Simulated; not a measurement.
**G0W0 on several functionals: InAgTe2 (I-42d)**

One-shot GW is not self-consistent; how far does the start matter for InAgTe2 (I-42d)?

Calculated with an electronic-structure code; G0W0 on several functionals, plane waves, PAW.

In doubt: one-shot GW on d or f shells is unsure, so the values of those runs are not to be relied on; masses and optical values from hybrid runs of this build are listed as unsure (steps 3, 4), which bears on the screening that GW takes from such a start.

### Step 1. Set-up

It takes space group I-42d (No. 122, tetragonal). Conventional cell: a = 6.467 Å, b = 6.467 Å, c = 12.633 Å, α = 90.00°, β = 90.00°, γ = 90.00°. In has 4 Te at 2.80 Å nearest. Ag has 4 Te at 2.75 Å nearest. Te has 2 Ag at 2.75 Å and 2 In at 2.80 Å nearest. Farther neighbours and most contacts between anions are not listed.

Geometry: measured cell, ions relaxed with PBE. The runs that relaxed it are not among those shown. Spin-orbit coupling is left out unless a step names it. The default PAW set here is soft_2. Its files were made with PBE.

### Step 2. G0W0 on PBE

Now the one-shot GW correction: screening in the RPA, then the self-energy of the levels asked for.

This step: G0W0 on PBE, plane waves, PAW.

Contents of input.yaml:

```yaml
crystal:
  lattice:
    - [-3.2336, 3.2336, 6.31655]
    - [3.2336, -3.2336, 6.31655]
    - [3.2336, 3.2336, -6.31655]
  atoms:
    - { symbol: In, position: [0.5, 0.5, 0.0] }
    - { symbol: In, position: [0.25, 0.75, 0.5] }
    - { symbol: Ag, position: [0.0, 0.0, 0.0] }
    - { symbol: Ag, position: [0.75, 0.25, 0.5] }
    - { symbol: Te, position: [0.375, 0.3681084196, 0.4931084196] }
    - { symbol: Te, position: [0.6318915804, 0.125, 1.0068915804] }
    - { symbol: Te, position: [0.875, 0.8818915804, 0.5068915804] }
    - { symbol: Te, position: [0.1181084196, 0.625, -0.0068915804] }
kpoints:
  mp_grid: { grid: [4, 4, 4] }
hamiltonian:
  xc: pbe
scf:
  occupations: { method: fixed }
gw:
  n_empty_bands: 461
  ecut_chi: 84
  qp_bands: [v2, c2]
  qp_kpoints: band_edges
  screening: { model: contour_deformation }
```

On the command line:

```
$ dft run input.yaml --threads 24 --pin off --max-ram 82944MiB --backend cuda --events-out ev --progress --plain --runs-dir out --devices 1 --max-vram 78GiB
```

Numbers of over 12 decimals in the logs are rounded to 6 here.

Output:

```text
GPUs: using 1 of 1 available (devices: 1).
Engine: dft, aarch64-unknown-linux-gnu
Pseudopotentials: kind: paw
Pseudopotential: In, paw, valence charge 13, recommended cutoff 420 eV (normal), In.paw
Pseudopotential: Ag, paw, valence charge 19, recommended cutoff 420 eV (normal), Ag.paw
Pseudopotential: Te, paw, valence charge 16, recommended cutoff 420 eV (normal), Te.paw
Functional definition: PBE
  parameter kappa = 0.804
  parameter beta = 0.066725
  exchange = pbe_x(kappa = kappa, mu = beta*pi^2/3)
  correlation = pbe_c(beta = beta)
[...]
Crystal: 8 atoms, lattice volume = 264.188 Å³
Basis set: ecut = 420 eV, 5149 PW (Γ)
Bands: 77, of which v1, the nominal top of the filled ones, is band 64 counted from 1 (63 counted from 0)
Symmetry: 8 space group operations
Space group: I-42d (ITA 122), of the structure as read, at distance tolerance 6.4e-5 Å
k-points: 13 of 64 (time reversal used)
Non-local potential: In, projectors of the file, l = 0: 2, l = 1: 2, l = 2: 2, l = 3: 2
Non-local potential: Ag, projectors of the file, l = 0: 3, l = 1: 2, l = 2: 2, l = 3: 1
Non-local potential: Te, projectors of the file, l = 0: 2, l = 1: 2, l = 2: 2, l = 3: 2
PAW form: soft (Blöchl's): semilocal exchange-correlation on the pseudo side does not see the compensation charge
PAW one-centre angular grid: In, 590 points (default); XC on 64 Gauss nodes
PAW one-centre angular grid: Ag, 590 points (default); XC on 64 Gauss nodes
PAW one-centre angular grid: Te, 590 points (default); XC on 64 Gauss nodes
Initial density: superposition of atomic densities (neutral atoms: chi_scale 0, normalization atom), corrected by the library's trained network
Initial wavefunctions: pseudopotential atomic-orbital guess
[...]
Functional: x = pbe(κ = 0.804, μ = 0.219515), c = pbe(β = 0.066725)
SCF iter   1: F=—  HF=-54298.812613 eV  |F-HF|=—  |Δ(HF+E_count)|=         —  Δρ=8.20e-4  dr2=2.89e-3  ethr=1.77e-3  ⟨swp⟩=5.0  Hψ=3159  notcnv=0  defer=143
preconditioner: auto → Resta (q_TF=auto, 2.418 Å⁻¹)  ε∞=3.9  [insulator: Δε(μ)=0.164 eV  Ē_g=11.357 eV  n_scr=68 (ndim 8)  ℏωp=19.4 eV  f_vac=0.146  ε∞_Penn≈3.9]
SCF iter   2: F=—  HF=-54298.813109 eV  |F-HF|=—  |Δ(HF+E_count)|=   4.97e-4  Δρ=4.66e-4  dr2=7.28e-4  ethr=2.26e-6  ⟨swp⟩=3.5  Hψ=2490  notcnv=0  defer=143
SCF iter   3: F=—  HF=-54298.813541 eV  |F-HF|=—  |Δ(HF+E_count)|=   4.31e-4  Δρ=2.25e-4  dr2=1.51e-4  ethr=5.69e-7  ⟨swp⟩=2.0  Hψ=1741  notcnv=0  defer=143
SCF iter   4: F=—  HF=-54298.813585 eV  |F-HF|=—  |Δ(HF+E_count)|=   4.45e-5  Δρ=5.99e-5  dr2=1.54e-5  ethr=1.18e-7  ⟨swp⟩=2.0  Hψ=1715  notcnv=0  defer=139
SCF iter   5: F=—  HF=-54298.813612 eV  |F-HF|=—  |Δ(HF+E_count)|=   2.64e-5  Δρ=2.42e-5  dr2=2.73e-6  ethr=1.20e-8  ⟨swp⟩=2.0  Hψ=1247  notcnv=0  defer=115
SCF iter   6: F=—  HF=-54298.813617 eV  |F-HF|=—  |Δ(HF+E_count)|=   5.00e-6  Δρ=7.99e-6  dr2=2.25e-7  ethr=2.13e-9  ⟨swp⟩=2.0  Hψ=1342  notcnv=0  defer=119
SCF iter   7: F=-54298.813617 eV  HF=-54298.813617 eV  |F-HF|=3.18e-8  |Δ(HF+E_count)|=   3.11e-7  Δρ=2.84e-6  dr2=2.10e-8  ethr=7.81e-11  ⟨swp⟩=12.1  Hψ=4421  notcnv=0
SCF 1 converged in 7 iterations: F = -54298.813617 eV  dr2 = 2.10e-8
  greatest PAW one-centre occupation: 1.000 electrons in one spin orbital (limit 2), on the Ag atom at site 3 (counted from 0), in its partial waves of l = 0
[...]
NSCF: frozen V_eff on 13 k-points
the band table was solved once the SCF had ended and its energy, with any forces and stress, was formed, with the checks that follow a solve (3897 applications of the Hamiltonian). They found nothing against the state; the energy, forces and stress were not computed again (output.eigenvalues in the input reference)
[...]
NSCF: frozen V_eff on 13 k-points
G₀W₀ screening: q 1/13
[... further progress lines ...]
[...]
NSCF: frozen V_eff on 1 k-points
[...]
NSCF: frozen V_eff on 1 k-points
SCF converged after 7 iterations
Free energy (F): -54298.813617 eV
Harris-Foulkes:  -54298.813617 eV  (|F-HF|=3.18e-8)
Internal energy: -54298.813617 eV  (E = F + TS)
E sigma→0 (E₀):  -54298.813617 eV
Fermi energy:    7.811645 eV
--- Per-component energies (eV) ---
  E_band       = -2018.407611
  E_kinetic    = 2264.546464
[...]
k-point 12: bands = ["-83.5258", "-83.5258", "-47.0343", "-47.0343", "-47.0187", "-47.0187", "-47.0186", "-47.0186", "-28.8640", "-28.8640", "-28.8633", "-28.8633", "-28.8633", "-28.8633", "-28.8632", "-28.8632", "-28.7956", "-28.7956", "-28.7954", "-28.7954", "-28.7699", "-28.7699", "-28.7692", "-28.7692", "-28.7541", "-28.7541", "-28.7538", "-28.7538", "-7.0599", "-7.0599", "-7.0258", "-7.0258", "-6.9655", "-6.96 [...]
--- G₀W₀: contour deformation, 9 samples at zero and on the imaginary axis and 2 off it, 64 q-points, 461 empty bands' worth ---
  eigenvalues of the whole cell's RPA ε∞ on this k-mesh (on a slab, of 1 + 4πα/V) = 75.6415, 75.6415, 298.0148; static W/v taken at q = 0 is 0.008421
  bands read: the sum over 525 bands ends inside a degenerate multiplet in 4 slots, whose members it reads at an even weight; the widest, k=2: bands 525 to 526 (counted from 1) at 1/2 each
  gw.qp_kpoints: band_edges: 8 of 13 stored k-points solved, in 1 pass; an edge of the gap read off the rows below is read off those points alone
    valence top: of the k-points left out ik 8 came nearest to being solved in a further pass, in band 63 (counted from 1, as in the quasiparticle table): it holds the edge there only if its correction is more favourable than any solved in that band by at least 0.524 eV; those differ by 0.108 eV
    conduction bottom: of the k-points left out ik 7 came nearest to being solved in a further pass, in band 66 (counted from 1, as in the quasiparticle table): it holds the edge there only if its correction is more favourable than any solved in that band by at least 1.095 eV; those differ by 0.052 eV
  `?` marks the rows in doubt; gw_qp.tsv's column doubts and the gw_qp event give each row's grounds
    ik  band        ε_KS         Σx   Σc(E_QP)       V_xc       Z   E_QP_lin       E_QP  E_QP is
     0    63      7.6952   -19.6939     1.7249   -17.7090  0.7111     7.4266     7.4352  root
     0    64      7.8116   -19.8347     1.7772   -17.7957  0.7106     7.5411     7.5498  root
     0    65      7.9789   -10.5939    -3.1689   -13.9293  0.7330     8.1503     8.1454  root
     0    66      9.6392   -10.1894    -3.4609   -13.7973  0.7182     9.7892     9.7863  root
     1    63      7.0676   -19.1394     2.1704   -16.6303  0.6993     6.7116     6.7289  root
     1    64      7.5192   -19.5368     1.8543   -17.3955  0.7089     7.2211     7.2321  root
     1    65      9.2217   -11.2302    -3.2275   -14.6418  0.7179     9.4097     9.4057  root
     1    66      9.6632    -9.9722    -3.5407   -13.6782  0.7179     9.8336     9.8285  root
     2    63      7.2284   -19.4786     2.1442   -17.0032  0.7037     6.8811     6.8972  root
     2    64      7.2284   -19.4786     2.1442   -17.0032  0.7037     6.8811     6.8972  root
     2    65      8.7394   -10.0928    -3.3022   -13.5500  0.7273     8.8977     8.8943  root
     2    66      8.7394   -10.0928    -3.3022   -13.5500  0.7273     8.8977     8.8943  root
     3    63      7.1733   -18.9455     1.9006   -16.7362  0.7051     6.8513     6.8647  root
     3    64      7.5434   -19.4663     1.8705   -17.3076  0.7082     7.2439     7.2552  root
     3    65      9.1678   -11.7598    -3.0613   -14.9912  0.7186     9.3416     9.3378  root ?
     3    66      9.8937   -10.3946    -3.6222   -14.2155  0.7113    10.0974    10.0924  root
     6    63      7.2830   -19.4797     1.9927   -17.1788  0.7057     6.9614     6.9748  root
     6    64      7.3469   -19.3467     1.9738   -17.0650  0.7057     7.0258     7.0390  root
     6    65      8.9140   -10.2214    -3.3081   -13.6901  0.7252     9.0787     9.0747  root
     6    66      9.5828   -10.1737    -3.4971   -13.8379  0.7174     9.7549     9.7499  root
     9    63      6.5917   -18.7957     2.3083   -16.1237  0.6931     6.2064     6.2280  root
     9    64      7.3339   -19.3794     1.9413   -17.1352  0.7061     7.0182     7.0309  root
     9    65      9.3764   -11.0979    -3.3375   -14.6294  0.7167     9.5750     9.5704  root
     9    66      9.6200   -10.3386    -3.4958   -14.0074  0.7159     9.7967     9.7930  root
    11    63      6.8053   -18.9048     2.1996   -16.3555  0.6974     6.4366     6.4556  root
    11    64      6.8053   -18.9048     2.1996   -16.3555  0.6974     6.4366     6.4556  root
    11    65      9.3623   -10.7814    -3.3772   -14.3462  0.7182     9.5540     9.5498  root
    11    66      9.3623   -10.7814    -3.3772   -14.3462  0.7182     9.5540     9.5498  root
    12    63      6.7502   -19.0658     2.3585   -16.3389  0.6951     6.3601     6.3818  root
    12    64      6.7502   -19.0658     2.3585   -16.3389  0.6951     6.3601     6.3818  root
    12    65      9.3339   -10.7957    -3.2730   -14.2169  0.7193     9.4851     9.4821  root
    12    66      9.3339   -10.7957    -3.2730   -14.2169  0.7193     9.4851     9.4821  root
```

The job ended after 23 s (1 × NVIDIA GB200 (shared by 2 runs) with 24 threads of Arm Neoverse V2, shared host; peak memory 2.6 GiB; 64 s of CPU time).

Numbers from this step:

```
bands summed                                 : 525
RPA ε∞ on this mesh (eigenvalues)            : 75.64, 75.64, 298.0
plane waves in the screening matrix          : 445
q-points in the mesh                         : 64
G0W0 gap on the mesh                         : 0.5956 eV
k of the valence top                         : 0, 0, 0
k of the conduction bottom                   : 0, 0, 0
starting gap on the mesh                     : 0.1673 eV
Z at the valence top                         : 0.7106
Z at the conduction bottom                   : 0.7330
least direct G0W0 gap on the computed points : 0.5956 eV
```

The gap on the mesh goes from 0.17 eV to 0.60 eV, a correction of +0.43 eV. Between the two edge states, bare exchange in place of the xc potential would open the gap by 5.37 eV, and correlation takes back 4.95 eV.

### Step 3. G0W0 on HSE06

The same correction from a different start measures what one shot leaves open.

This step: G0W0 on HSE06, plane waves, PAW.

Edit input.yaml of step 2 so:

```diff
@@ -17,3 +17,3 @@
 hamiltonian:
-  xc: pbe
+  xc: hse06
 scf:
```

Output:

```text
GPUs: using 1 of 1 available (devices: 1).
[...]
davidson cushion auto → on  (no smearing: the cushion is to keep the highest requested band from converging to the state above it; pin scf.eigensolver.cushion to override)
[...]
Crystal: 8 atoms, lattice volume = 264.188 Å³
Basis set: ecut = 420 eV, 5149 PW (Γ)
Bands: 77, of which v1, the nominal top of the filled ones, is band 64 counted from 1 (63 counted from 0)
[... 1 set-up line as in the run before ...]
[...]
k-points: 13 of 64 (time reversal used)
[...]
SCF iter   1: F=—  HF=-54298.816515 eV  |F-HF|=—  |Δ(HF+E_count)|=         —  Δρ=1.16e-3  dr2=4.67e-3  ethr=1.77e-3  ⟨swp⟩=10.2  Hψ=4427  notcnv=0
[...]
SCF iter   2: F=—  HF=-54298.818461 eV  |F-HF|=—  |Δ(HF+E_count)|=   1.95e-3  Δρ=3.94e-4  dr2=7.11e-4  ethr=3.65e-6  ⟨swp⟩=5.4  Hψ=3604  notcnv=0
[...]
SCF iter   6: F=-54298.818807 eV  HF=-54298.818805 eV  |F-HF|=1.48e-6  |Δ(HF+E_count)|=   1.25e-5  Δρ=1.12e-5  dr2=2.30e-7  ethr=1.81e-10  ⟨swp⟩=3.2  Hψ=5439  notcnv=0
SCF 1 stopped early in 6 iterations: F = -54298.818807 eV  dr2 = 2.30e-7
[...]
Exchange kernel: α = 0.2500, screened, ω = 0.2079 Å⁻¹, Wigner–Seitz truncation, v(0) = 1046.8991 eV·Å³, q-mesh 4×4×4, nearest image of the exchange supercell L = 25.87 Å, pair-density grid 32×32×32, without the augmentation charges, whose exchange is taken in its separable form by FFT convolution over the k-point mesh (sized by the pseudopotential files, 40×45×40 at the most), smooth part of the exact exchange by density-matrix convolution in up to 10.16 GiB of GPU memory as planned if the GPU has room (build and FFT work areas not counted)
[...]
hybrid outer 1: dexx = +3.563e-2 eV, tail = 3.18e-4 eV
[...]
SCF 3 converged in 4 iterations: F = -54331.622783 eV  dr2 = 8.40e-8
hybrid outer 2: dexx = +1.696e-6 eV, tail = 2.30e-7 eV, Δε = 2.76e-3 eV (about 1.58e-4 eV left of the loop's levels)
[...]
guard bands above this table: 7 of the run's 77 bands. The solve was not asked for them (output.publish_guard_bands: true or output.eigenvalues: true publishes all)
[...]
0    63      7.1984   -19.2118     1.4923   -17.7241  0.7766     7.2030     7.2030  root
     0    64      7.3082   -19.3074     1.5302   -17.7854  0.7763     7.3165     7.3165  root
     0    65      8.2844   -10.0729    -3.2228   -13.4233  0.7969     8.4124     8.4121  root
     0    66      9.8811    -9.5045    -3.3573   -12.9918  0.7849    10.0116    10.0111  root
     1    63      6.4990   -18.5748     1.8232   -16.7109  0.7672     6.4582     6.4582  root
     1    64      7.0006   -19.0393     1.5883   -17.4406  0.7745     6.9903     6.9903  root
     1    65      9.4649   -10.6187    -3.2659   -14.0671  0.7839     9.6483     9.6474  root
     1    66      9.9192    -9.3104    -3.4189   -12.8566  0.7846    10.0470    10.0466  root
[...]
12    63      6.1439   -18.3925     1.9606   -16.3786  0.7633     6.0906     6.0907  root
    12    64      6.1439   -18.3925     1.9606   -16.3786  0.7633     6.0906     6.0907  root
    12    65      9.5362   -10.0137    -3.2268   -13.3905  0.7857     9.6867     9.6862  root
    12    66      9.5362   -10.0137    -3.2268   -13.3905  0.7857     9.6867     9.6862  root
```

Run time: 59 s. Hardware: 1 × NVIDIA GB200 (shared by 2 runs) with 24 threads; peak memory 3.4 GiB; 3.3 min of CPU time.

This step gave:

- bands summed: 525
- RPA ε∞ on this mesh (eigenvalues): 8.556, 8.556, 8.972
- plane waves in the screening matrix: 445
- q-points in the mesh: 64
- G0W0 gap on the mesh: 1.096 eV
- k of the valence top: 0, 0, 0
- k of the conduction bottom: 0, 0, 0
- starting gap on the mesh: 0.9761 eV
- Z at the valence top: 0.7763
- Z at the conduction bottom: 0.7969
- least direct G0W0 gap on the computed points: 1.096 eV

Against the run with 4×4×4 mesh, 461 empty bands, screening to 84 eV on PBE, the gap moves by +0.50 eV, while the start moved by +0.81 eV.

### Step 4. G0W0 on PBE0

This step: G0W0 on PBE0, plane waves, PAW.

Edit input.yaml of step 3 so:

```diff
@@ -17,3 +17,3 @@
 hamiltonian:
-  xc: hse06
+  xc: pbe0
 scf:
```

Output:

```text
GPUs: using 1 of 1 available (devices: 1).
[...]
Crystal: 8 atoms, lattice volume = 264.188 Å³
Basis set: ecut = 420 eV, 5149 PW (Γ)
Bands: 77, of which v1, the nominal top of the filled ones, is band 64 counted from 1 (63 counted from 0)
[... 1 set-up line as in the run before ...]
[...]
k-points: 13 of 64 (time reversal used)
[...]
1    64      6.6741   -19.0313     1.5036   -17.7411  0.7968     6.8869     6.8875  root
     1    65      9.7791   -10.5381    -3.2012   -13.7046  0.8064     9.7444     9.7444  root
     1    66     10.2524    -9.2277    -3.3168   -12.4421  0.8072    10.1501    10.1500  root
[...]
12    63      5.7847   -18.3816     1.8498   -16.7144  0.7874     5.9668     5.9674  root
    12    64      5.7847   -18.3816     1.8498   -16.7144  0.7874     5.9668     5.9674  root
    12    65      9.8649    -9.9309    -3.1387   -12.9887  0.8078     9.7840     9.7839  root
    12    66      9.8649    -9.9309    -3.1387   -12.9887  0.8078     9.7840     9.7839  root
```

It took 56 s on 1 × NVIDIA GB200 (shared by 2 runs) with 24 threads; peak memory 3.4 GiB.

Numbers from this step:

- bands summed: 525
- RPA ε∞ on this mesh (eigenvalues): 6.814, 6.814, 6.885
- plane waves in the screening matrix: 445
- G0W0 gap on the mesh: 1.281 eV
- k of the valence top: 0, 0, 0
- k of the conduction bottom: 0, 0, 0
- starting gap on the mesh: 1.553 eV
- least direct G0W0 gap on the computed points: 1.281 eV

Against the run with 4×4×4 mesh, 461 empty bands, screening to 84 eV on HSE06, the gap moves by +0.19 eV, while the start moved by +0.58 eV.

### Step 5. The starts together

All on the 4×4×4 mesh with 461 empty bands and screening to 84 eV. Times are wall times on 1 × NVIDIA GB200 (shared by 2 runs) with 24 threads of Arm Neoverse V2, shared host, good to a factor of about two.

```tsv
start	starting gap (eV)	shift (eV)	G0W0 gap (eV)	RPA ε∞ (harmonic mean)	Z (valence, conduction)	time
PBE	0.17	+0.43	0.60	100.68	0.71, 0.73	23 s
HSE06	0.98	+0.12	1.10	8.69	0.78, 0.80	59 s
PBE0	1.55	−0.27	1.28	6.84	0.80, 0.82	56 s
```

How the two edges are built up, in eV (the quasiparticle level is the starting level plus Σx plus Σc less Vxc):

```tsv
run	edge	start	Σx	Σc	Vxc	Z	QP
PBE	valence top	7.81	-19.83	1.78	-17.80	0.71	7.55
PBE	conduction bottom	7.98	-10.59	-3.17	-13.93	0.73	8.15
HSE06	valence top	7.31	-19.31	1.53	-17.79	0.78	7.32
HSE06	conduction bottom	8.28	-10.07	-3.22	-13.42	0.80	8.41
PBE0	valence top	6.99	-19.29	1.45	-18.06	0.80	7.22
PBE0	conduction bottom	8.54	-10.02	-3.17	-13.14	0.82	8.50
```

For a hybrid start, Vxc holds its share of exact exchange.

### Step 6. Summary of results

| Quantity | Value |
| --- | --- |
| G0W0@PBE | 0.60 eV (start 0.17 eV) |
| G0W0@HSE06 | 1.10 eV (start 0.98 eV) |
| G0W0@PBE0 | 1.28 eV (start 1.55 eV) |
| known limits | not at the basis limit; model gap, bands may invert with spin-orbit coupling; screening runs away on this mesh; d shell near the gap, gap tends to lie low; no spin-orbit coupling; coarse k mesh |

The starting gaps span 1.39 eV and the G0W0 gaps 0.69 eV. Between PBE and PBE0, 0.69 eV of the 1.39 eV survives, 49 %. On PBE0 the correction is negative: that start lies above its own G0W0 value. The smallest correction, +0.12 eV, is on HSE06, the start nearest to reproducing itself. Bands and cutoff are finite, so the gap is not at the basis limit. The miss can reach some tenths of an eV and take either sign; the mesh is an error of its own. The 4×4×4 mesh is coarse for this cell (its supercell is 31 Å along the shortest edge). The RPA ε∞ on it, from the PBE start, is 75.64 and 298.01; such meshes misread the long-range screening, most where the gap is narrow. The program warns that the mesh is coarse for exact exchange, which bears on the hybrid start's gap. With atoms this heavy and so narrow a gap, spin-orbit coupling can invert the bands. These scalar-relativistic gaps are then model values, not to be set against experiment, and a spin-orbit change taken from DFT can't simply be added. For the PBE start: On this mesh the RPA ε∞ passes 90, more than nearly any semiconductor shows; a coarse mesh does this where one point with a narrow direct gap carries much weight. The screening is then too strong, and the G0W0 gap should not be taken as the material's. A d shell, filled or nearly so, lies near the gap. One-shot GW converges very slowly in bands there, not always from below, and on a semilocal start the gap tends to come out low; starts rich in exact exchange can overshoot instead.

[Paths, hosts, dates, memory and timing lines, banners, echoed tables and standing remarks are left out of the program output.]

[Logs are printed without paths, hosts, clocks, repeated set-up lines and the standing remarks that a program may print on its own settings, such as how far it seeks lower states.]

[Runs of the session that timed out or met a known fault of the program may be left out.]

[Cells called generated may have been cut or substituted from an entry of the Crystallography Open Database or the Materials Project.]

[Hosts, paths, dates, database ids (printed as entryN), source tags and the programs' standing remarks are cut or masked in the printed files.]
